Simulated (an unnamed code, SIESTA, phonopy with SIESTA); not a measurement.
**LiH (Fm-3m): converging finite-displacement phonons**

Wanted: convergence of finite-displacement phonons of LiH (Fm-3m).

Main program and level: unnamed code; DFT PBE, scalar-relativistic, plane waves, PAW (first level).

The database entry behind the starting cell differs from later determinations by our own check (the deuteride, about 0.2 % short), so it need not match the best structure at ambient conditions.

## (1) The structure

Symmetry: Fm-3m, No. 225, cubic system. Conventional cell: a = 4.074 Å, b = 4.074 Å, c = 4.074 Å, α = 90.00°, β = 90.00°, γ = 90.00°. Nearest to Li lie 6 H at 2.04 Å. Nearest to H lie 6 Li at 2.04 Å. Farther neighbours are not listed.

## (2) A first look

A cheap run with smearing and empty bands tells whether the crystal has a gap, which sets the smearing width and the k meshes later on.

The input, input.yaml:

```yaml
crystal:
  lattice:
    - [-2.03675, 0.0, 2.03675]
    - [0.0, 2.03675, 2.03675]
    - [-2.03675, 2.03675, 0.0]
  atoms:
    - { symbol: Li, position: [0.0, 0.0, 0.0] }
    - { symbol: H, position: [0.5, 0.5, 0.5] }
kpoints:
  mp_grid: { grid: [8, 8, 8] }
hamiltonian:
  xc: pbe
scf:
  occupations: { method: gaussian, width: 0.1 }
output:
  forces: true
  stress: true
  eigenvalues: true
```

On the command line:

```bash
$ dft run input.yaml --threads 2 --pin off --max-ram 5120MiB --backend cpu --events-out ev --progress --plain --runs-dir out
```

Numbers of over 12 decimals in the logs are rounded to 6 here.

The log of the run:

```text
Engine: dft, x86_64-unknown-linux-gnu
Pseudopotentials: kind: paw
Pseudopotential: Li, paw, valence charge 3, recommended cutoff 420 eV (normal), Li.paw
Pseudopotential: H, paw, valence charge 1, recommended cutoff 420 eV (normal), H.paw
Functional definition: PBE
  parameter kappa = 0.804
  parameter beta = 0.066725
  exchange = pbe_x(kappa = kappa, mu = beta*pi^2/3)
  correlation = pbe_c(beta = beta)
Crystal: 2 atoms, lattice volume = 16.898 Å³
Basis set: ecut = 420 eV, 331 PW (Γ), exchange–correlation on 40×40×40 points (8 copies of the dense FFT grid, shifted against one another)
Bands: 6, of which v1, the nominal top of the filled ones, is band 2 counted from 1 (1 counted from 0)
Symmetry: 48 space group operations
Space group: Fm-3m (ITA 225), of the structure as read, at distance tolerance 2.6e-5 Å
k-points: 29 of 512
Non-local potential: Li, projectors of the file, l = 0: 3, l = 1: 2, l = 2: 1
[...]
E_vpaw       = -13.360891  (= ΣTr[D̂ρ^β])
  E_aug_tail   = -0.001031  (compensation charges beyond the density's cutoff)
  E_ewald      = -92.592916
  E_smearing   = -0.000000  (= −TS)
  E_closure    = -0.000000  (closes the sum)
  Σ components = -221.387351   (vs F -221.387351, Δ=0.00e0)
--- Forces (eV/Å), atoms counted from 1 ---
  atom   1  Li     0.00000000     0.00000000     0.00000000
  atom   2  H     -0.00000000    -0.00000000    -0.00000000
  max |Σ_I F_I| component: 1.25e-30 eV/Å
--- Stress (GPa, compression-positive) ---
       -1.650570       0.000000      -0.000000
       -0.000000      -1.650570       0.000000
        0.000000       0.000000      -1.650570
  P = ⅓ Tr σ = -1.6506 GPa (-16.506 kbar)
--- Band table (eV; the first three rows and the last of 29) ---
  k-point 0: bands = ["-43.8335", "-4.7738", "15.9632", "17.8813", "17.8813", "17.8813"]
  k-point 1: bands = ["-43.8279", "-4.5024", "13.9140", "16.5412", "17.3567", "17.3567"]
  k-point 2: bands = ["-43.8143", "-3.7244", "9.9438", "15.0837", "16.6897", "16.6897"]
  k-point 28: bands = ["-43.7831", "0.2804", "5.7172", "5.7172", "11.8821", "17.6003"]
[key lines of the parts left out:]
SCF converged after 6 iterations
Free energy (F): -221.387351 eV
Fermi energy:    1.994481 eV
```

It took 0.23 s on 2 threads of Intel Xeon 6975P-C (Granite Rapids), shared host; peak memory 0.28 GiB; 0.31 s of CPU time.

Worked out from the results:

| Property | Result |
| --- | --- |
| pressure | -1.651 GPa |
| gap on the k-mesh | 3.019 eV |
| volume per atom | 8.449 Å³ |

A gap of 3.0 eV opens on this mesh, so the crystal is taken as an insulator; the start stands at -1.7 GPa.

## (3) Relaxing the cell and atoms

Harmonic phonons need atoms free of forces, and the cell at zero pressure is wanted, so the reference level first brings cell and atoms to rest.

input.yaml, the sections that differ from step 2:

```yaml
scf:
  occupations: { method: gaussian, width: 0.02 }
output:
  forces: true
  stress: true
  eigenvalues: true
  write_density: true
  write_potential: true
  elf: true
  volumetric_format: npy
relax:
  adjacent_minimum: "off"
  f_tol: 0.005
  max_steps: 80
  cell: { stress_tol: 0.05 }
# crystal, kpoints, hamiltonian: as in step 2
```

The log of the run:

```text
[...]
Crystal: 2 atoms, lattice volume = 16.898 Å³
Basis set: ecut = 420 eV, 331 PW (Γ), exchange–correlation on 40×40×40 points (8 copies of the dense FFT grid, shifted against one another)
Bands: 6, of which v1, the nominal top of the filled ones, is band 2 counted from 1 (1 counted from 0)
Symmetry: 48 space group operations
[...]
k-points: 29 of 512
[...]
SCF iter   1: F=—  HF=-221.387307 eV  |F-HF|=—  |Δ(HF+E_count)|=         —  Δρ=9.08e-4  dr2=6.82e-5  ethr=1.77e-3  ⟨swp⟩=5.2  Hψ=1422  notcnv=0
[...]
SCF iter   6: F=-221.387351 eV  HF=-221.387351 eV  |F-HF|=1.08e-12  |Δ(HF+E_count)|=  7.62e-11  Δρ=1.30e-7  dr2=3.05e-12  ethr=3.62e-12  ⟨swp⟩=2.9  Hψ=576  notcnv=0
SCF 1 converged in 6 iterations: F = -221.387351 eV  dr2 = 3.05e-12
[...]
relax step   1: F+E_penalty+E_count = -221.38735057 eV  Δ(F+E_penalty+E_count) = +0.000e0 eV  max|allowed force component| = 4.335e-30 eV/Å  Δτ_max = 0.0000 Å  P = -1.651 GPa  Ω = 16.898 Å³  (6 SCF iters, accepted)
[...]
relax step   2: F+E_penalty+E_count = -221.39180035 eV  Δ(F+E_penalty+E_count) = -4.450e-3 eV  max|allowed force component| = 2.280e-31 eV/Å  Δτ_max = 0.0000 Å  P = -0.418 GPa  Ω = 16.282 Å³  energy of the carried Pulay correction = +4.072e-4 eV  (4 SCF iters, dr2 threshold 2.00e-7 eV, accepted)
[...]
relax step   4: F+E_penalty+E_count = -221.39166629 eV  Δ(F+E_penalty+E_count) = +5.163e-4 eV  max|allowed force component| = 3.246e-31 eV/Å  Δτ_max = 0.0000 Å  P = +0.009 GPa  Ω = 16.083 Å³  stress off target by 9.19e-3 GPa  SCF on the basis re-selected at this cell (its energy is not comparable with the rows above)  (4 SCF iters)
basis re-selected at this cell: Δ(F+E_penalty+E_count) = +5.163e-4 eV, ΔP = -0.014 GPa vs the last step (what re-selecting the basis moved, of the pressure what is left beyond the Pulay correction that the steps carried, after the strain that the cell walked since its last selection, with what the two solves' SCF thresholds leave and, on support functions, any second-order correction that the steps lacked; it is no m [...]
SCF converged after 4 iterations
Free energy (F): -221.391666 eV
[...]
Internal energy: -221.391666 eV  (E = F + TS)
E sigma→0 (E₀):  -221.391666 eV
Fermi energy:    2.234879 eV
[...]
--- Stress (GPa, compression-positive) ---
        0.009190      -0.000000      -0.000000
       -0.000000       0.009190       0.000000
       -0.000000       0.000000       0.009190
  P = ⅓ Tr σ = 0.0092 GPa (0.092 kbar)
--- Band table (eV; the first three rows and the last of 29) ---
[...]
--- Relaxed structure (3 steps of the walk, 3 accepted, 1 SCFs on fresh bases) ---
  F+E_penalty+E_count = -221.39166629 eV   max|allowed force component| = 3.246e-31 eV/Å   (the final SCF, on the basis selected at the relaxed cell)
  cell:  # Å, volume = 16.0830 Å³
    - [-2.003451, 0, 2.003451]
    - [0, 2.003451, 2.003451]
    - [-2.003451, 2.003451, 0]
  atoms:
    - { symbol: Li, position: [0, 0, 0] }
    - { symbol: H, position: [0.5, 0.5, 0.5] }
```

It took 0.77 s on 2 threads; peak memory 0.3 GiB.

Relaxation path:

| step | energy less that of the first step (eV) | largest force component (eV/Å) | pressure (GPa) | volume (Å³) |
| --- | --- | --- | --- | --- |
| 1 | 0.0000 | 0.0000 | -1.65 | 16.90 |
| 2 | -0.0044 | 0.0000 | -0.42 | 16.28 |
| 3 | -0.0048 | 0.0000 | 0.02 | 16.08 |
| 4* | -0.0043 | 0.0000 | 0.01 | 16.08 |

Relaxation steps marked * repeat the geometry before them on a plane-wave basis chosen anew for their cell, so energy and pressure can jump there.

The run keeps the 48 symmetry operations that it works with, so distortions that break them were not tested.

| conventional cell, symmetrised | before | after | change |
| --- | --- | --- | --- |
| a (Å) | 4.074 | 4.007 | -1.6 % |
| b (Å) | 4.074 | 4.007 | -1.6 % |
| c (Å) | 4.074 | 4.007 | -1.6 % |
| volume (Å³/atom) | 8.45 | 8.04 | -4.8 % |

Final coordinates:

```xyz
2
Lattice="-2.0035 0.0000 2.0035 0.0000 2.0035 2.0035 -2.0035 2.0035 0.0000" Properties=species:S:1:pos:R:3 pbc="T T T"
Li    0.0000    0.0000    0.0000
H    -2.0035    2.0035    2.0035
```

Numbers from this step:

```yaml
pressure: 0.009190 GPa
gap_on_the_k_mesh: 2.984 eV
volume_per_atom: 8.041 Å³
```

## (4) Tight relaxation

Linear response wants forces and stress near zero, so the relaxation is tightened. Mesh or smearing change with it, which can move the cell a little.

The input, input.yaml:

```yaml
crystal:
  lattice:
    - [-2.0034510989, 0.0, 2.0034510989]
    - [0.0, 2.0034510989, 2.0034510989]
    - [-2.0034510989, 2.0034510989, 0.0]
  atoms:
    - { symbol: Li, position: [0.0, 0.0, 0.0] }
    - { symbol: H, position: [0.5, 0.5, 0.5] }
kpoints:
  mp_grid: { grid: [8, 8, 8] }
hamiltonian:
  xc: pbe
scf:
  occupations: { method: fixed }
output:
  forces: true
  stress: true
  eigenvalues: true
relax:
  adjacent_minimum: "off"
  f_tol: 0.001
  max_steps: 60
  cell: { stress_tol: 0.01 }
```

The log of the run:

```text
[...]
Crystal: 2 atoms, lattice volume = 16.083 Å³
Basis set: ecut = 420 eV, 331 PW (Γ), exchange–correlation on 40×40×40 points (8 copies of the dense FFT grid, shifted against one another)
Bands: 6, of which v1, the nominal top of the filled ones, is band 2 counted from 1 (1 counted from 0)
Symmetry: 48 space group operations
[...]
k-points: 29 of 512
[...]
SCF iter   1: F=—  HF=-221.391613 eV  |F-HF|=—  |Δ(HF+E_count)|=         —  Δρ=9.38e-4  dr2=6.55e-5  ethr=1.77e-3  ⟨swp⟩=3.5  Hψ=1213  notcnv=0  defer=47
[...]
SCF iter   6: F=-221.391666 eV  HF=-221.391666 eV  |F-HF|=1.99e-13  |Δ(HF+E_count)|=  2.95e-11  Δρ=7.29e-8  dr2=8.61e-13  ethr=1.00e-12  ⟨swp⟩=3.7  Hψ=899  notcnv=0
SCF 1 converged in 6 iterations: F = -221.391666 eV  dr2 = 8.61e-13
[...]
relax step   1: F+E_penalty+E_count = -221.39166629 eV  Δ(F+E_penalty+E_count) = +0.000e0 eV  max|allowed force component| = 4.016e-31 eV/Å  Δτ_max = 0.0000 Å  P = +0.009 GPa  Ω = 16.083 Å³  (6 SCF iters, dr2 threshold 1.00e-7 eV, accepted)
[...]
SCF 2 converged in 6 iterations: F = -221.391666 eV  dr2 = 6.19e-13
relax step   2: F+E_penalty+E_count = -221.39166629 eV  Δ(F+E_penalty+E_count) = -1.137e-13 eV  max|allowed force component| = 5.413e-31 eV/Å  Δτ_max = 0.0000 Å  P = +0.009 GPa  Ω = 16.083 Å³  stress off target by 9.19e-3 GPa  SCF on the basis re-selected at this cell (its energy is not comparable with the rows above)  (6 SCF iters)
basis re-selected at this cell: Δ(F+E_penalty+E_count) = -1.137e-13 eV, ΔP = +0.000 GPa vs the last step (what re-selecting the basis moved, of the pressure what is left beyond the Pulay correction that the steps carried, after the strain that the cell walked since its last selection, with what the two solves' SCF thresholds leave and, on support functions, any second-order correction that the steps lacked; it is no  [...]
SCF converged after 6 iterations
Free energy (F): -221.391666 eV
[...]
Internal energy: -221.391666 eV  (E = F + TS)
E sigma→0 (E₀):  -221.391666 eV
Fermi energy:    0.742791 eV
[...]
--- Stress (GPa, compression-positive) ---
        0.009187       0.000000       0.000000
       -0.000000       0.009187       0.000000
       -0.000000       0.000000       0.009187
  P = ⅓ Tr σ = 0.0092 GPa (0.092 kbar)
--- Band table (eV; the first three rows and the last of 29) ---
[...]
--- Relaxed structure (1 steps of the walk, 1 accepted, 1 SCFs on fresh bases) ---
[...]
cell:  # Å, volume = 16.0830 Å³
    - [-2.0034510989, 0.0, 2.0034510989]
    - [0.0, 2.0034510989, 2.0034510989]
    - [-2.0034510989, 2.0034510989, 0.0]
  atoms:
    - { symbol: Li, position: [0.0, 0.0, 0.0] }
    - { symbol: H, position: [0.5, 0.5, 0.5] }
```

It took 0.42 s on 2 threads; peak memory 0.28 GiB.

Little changed from the start: no atom moved by 0.005 Å and no cell edge by 0.1 %.

Worked out from the results:

* pressure: 0.009187 GPa

The pressure is down to 0.009 GPa, small enough for phonons.

## (5) Reference phonons by linear response

Linear response needs no supercell and no finite shift, so it serves as the reference. The response to a field is asked too, for the Born charges and infrared strengths.

input.yaml, the sections that differ from step 4:

```yaml
output:
  eigenvalues: true
phonons:
  method: dfpt
  dielectric: true
  rigid_motions: translations
# crystal, kpoints, hamiltonian, scf: as in step 4
# relax: removed
```

The log of the run:

```text
[...]
Crystal: 2 atoms, lattice volume = 16.083 Å³
Basis set: ecut = 420 eV, 331 PW (Γ), exchange–correlation on 40×40×40 points (8 copies of the dense FFT grid, shifted against one another)
Bands: 6, of which v1, the nominal top of the filled ones, is band 2 counted from 1 (1 counted from 0)
Symmetry: 48 space group operations
k-points: 59 of 512 (irreducible under 8 space group operations, time reversal used)
[...]
SCF iter   1: F=—  HF=-221.391604 eV  |F-HF|=—  |Δ(HF+E_count)|=         —  Δρ=9.38e-4  dr2=6.56e-5  ethr=1.77e-3  ⟨swp⟩=3.5  Hψ=2468  notcnv=0  defer=102
[...]
SCF iter   6: F=-221.391666 eV  HF=-221.391666 eV  |F-HF|=0.00e0  |Δ(HF+E_count)|=  4.60e-12  Δρ=6.86e-8  dr2=8.04e-13  ethr=1.00e-12  ⟨swp⟩=3.9  Hψ=1840  notcnv=0
SCF 1 converged in 6 iterations: F = -221.391666 eV  dr2 = 8.04e-13
[...]
DFPT response loops at Γ: preconditioner auto → none (the input reference at scf.mixing.eps_inf says where Resta's filter doesn't serve); β = 0.50; Broyden in place of MSR1
── the response to a field inside a basis, on 10×10×10 k-points: an SCF that follows is theirs, and a resumed run solves both again ──
Bands: 3, of which v1, the nominal top of the filled ones, is band 2 counted from 1 (1 counted from 0)
k-points: 110 of 1000 (irreducible under 12 space group operations)
[...]
Eigensolver: Dense (110 Hₖ)
SCF iter   1: F=—  HF=-221.392300 eV  |F-HF|=—  |Δ(HF+E_count)|=         —  Δρ=2.73e-4  dr2=1.45e-6  ethr=1.00e-1
[...]
SCF iter   3: F=-221.392305 eV  HF=-221.392305 eV  |F-HF|=7.38e-10  |Δ(HF+E_count)|=   1.49e-6  Δρ=2.99e-6  dr2=1.87e-10  ethr=9.53e-9
SCF 1 converged in 3 iterations: F = -221.392305 eV  dr2 = 1.87e-10
[...]
WARN: field response: ε∞ stands inside a basis, on 10×10×10 points; the force constants stand on the 8×8×8 k-mesh, whose period is 12.24 times the interband length at k = (0.0000, -0.5000, -0.5000), direct gap 2.984 eV, under 14: take them and everything formed from them as unconverged, and compare with a denser kpoints.mp_grid
SCF converged after 6 iterations
Free energy (F): -221.391666 eV
[...]
Internal energy: -221.391666 eV  (E = F + TS)
E sigma→0 (E₀):  -221.391666 eV
Fermi energy:    0.742789 eV
[...]
--- Band table (eV; the first three rows and the last of 59) ---
[...]
--- Phonons (Γ-DFPT): 2 representative perturbations + reference, on 59 of 512 k-points (Σ response iterations 7) ---
  k mesh reduced under 8 symmetry operations, with k and −k counted as one. Each operation leaves every solved perturbation unchanged. A smaller set is not considered because the run solves the response to a homogeneous field
  ASR residual: 2.310e-5 → 0.000e0 eV/Å²; symmetrization residual: 2.233e-7 eV/Å²
  ASR residual per site (eV/Å²): 5.95e-6 2.31e-5
  Γ frequencies (cm⁻¹): 0.00 0.00 0.00 584.57 584.57 584.57
  ε∞ (high-frequency dielectric tensor):
        4.377971     0.000000    -0.000000
        0.000000     4.377971     0.000000
       -0.000000     0.000000     4.377971
  ε⁰ (static dielectric tensor: ions relaxed, cell fixed):
       14.924403     0.000000    -0.000000
        0.000000    14.924403     0.000000
       -0.000000     0.000000    14.924403
  ε⁰ − ε∞ (ionic part):
       10.546432     0.000000     0.000000
        0.000000    10.546432     0.000000
        0.000000     0.000000    10.546432
  softest optical mode at Γ: 584.57 cm⁻¹; the repairs (sum rule, projections) moved no ω² at Γ by more than (2.57 cm⁻¹)²
  Born effective charges Z* (e; rows j = field, columns β = displacement):
    site 0:
         1.01823    0.00000    0.00000
        -0.00000    1.01823    0.00000
        -0.00000    0.00000    1.01823
    site 1:
        -1.01823   -0.00000   -0.00000
         0.00000   -1.01823   -0.00000
         0.00000   -0.00000   -1.01823
  Z* charge neutrality: 4.798e-4 e pre-enforcement
  solved inside a basis spanned on kpoints, on 10×10×10 k-points, its susceptibility summed on 14×14×14: ε∞ is read to err by 1.5e-2, Z* by 9.9e-3 e (field_mesh: kpoints solves on kpoints); Z* is corrected for what the basis lacks
  optical modes at Γ without the LO–TO term, one row a degenerate level:
      ω (cm⁻¹)  modes    IR ((D/Å)²/amu)
        584.57      3            81.5292
  optical modes at Γ + LO–TO along q̂ = [1.0000, 0.0000, 0.0000]:
      ω (cm⁻¹)  modes    IR ((D/Å)²/amu)
        584.57      2            54.3528
       1079.32      1            27.1764
  optical modes at Γ + LO–TO along q̂ = [0.0000, 1.0000, 0.0000]:
      ω (cm⁻¹)  modes    IR ((D/Å)²/amu)
        584.57      2            54.3528
       1079.32      1            27.1764
  optical modes at Γ + LO–TO along q̂ = [0.0000, 0.0000, 1.0000]:
      ω (cm⁻¹)  modes    IR ((D/Å)²/amu)
        584.57      2            54.3528
       1079.32      1            27.1764
```

The job ended after 2.6 s (2 threads; peak memory 0.38 GiB; 4.6 s of CPU time).

Worked out from the results:

```yaml
sum_rule_residual_before_enforcement: 2.31e-5 eV/Å²
miss_of_the_charge_sum_rule: 4.80e-4 e
estimated_error_of_the_dielectric_tensor: 0.01530
estimated_error_of_the_born_charges: 0.009939 e
highest_optical_zone_centre_mode_no_lo_to_term: 584.6 cm⁻¹
lowest_optical_zone_centre_mode: 584.6 cm⁻¹
mean_high_frequency_dielectric_constant: 4.378
largest_born_charge_in_size_third_of_the_trace: 1.018 e
mean_static_dielectric_constant: 14.92
highest_mode_moved_by_the_lo_to_term: 1079 cm⁻¹
```

No LO-TO term; unit eigenvectors of the mass-weighted matrix. The modes at Γ (shares of kinetic energy by element, %):

| mode | frequency (cm⁻¹) | symmetry | Li % | H % |
| --- | --- | --- | --- | --- |
| 1 | 0.0 | T1u | 87 | 13 |
| 2 | 0.0 | T1u | 87 | 13 |
| 3 | 0.0 | T1u | 87 | 13 |
| 4 | 584.6 | T1u | 13 | 87 |
| 5 | 584.6 | T1u | 13 | 87 |
| 6 | 584.6 | T1u | 13 | 87 |

Displacements in mode 4 (584.6 cm⁻¹), the largest set to 1:
```
Li1 -0.01 -0.15  0.00
H2   0.04  1.00  0.00
```

Transverse modes. Infrared lines, with heights relative to the strongest:

| position (cm⁻¹) | label | IR intensity ((D/Å)²/amu), degenerate modes summed, relative |
| --- | --- | --- |
| 585 | T1u | 100 |

The lowest optical mode at Γ lies at 585 cm⁻¹.

[end of part 1 of 3]

[Host names and launcher messages were left out of these logs when they were recorded.]

[Logs are printed without paths, hosts, clocks, repeated set-up lines and the standing remarks that a program may print on its own settings, such as how far it seeks lower states.]

[Hosts, paths, dates, database ids (printed as entryN), source tags and the programs' standing remarks are cut or masked in the printed files.]
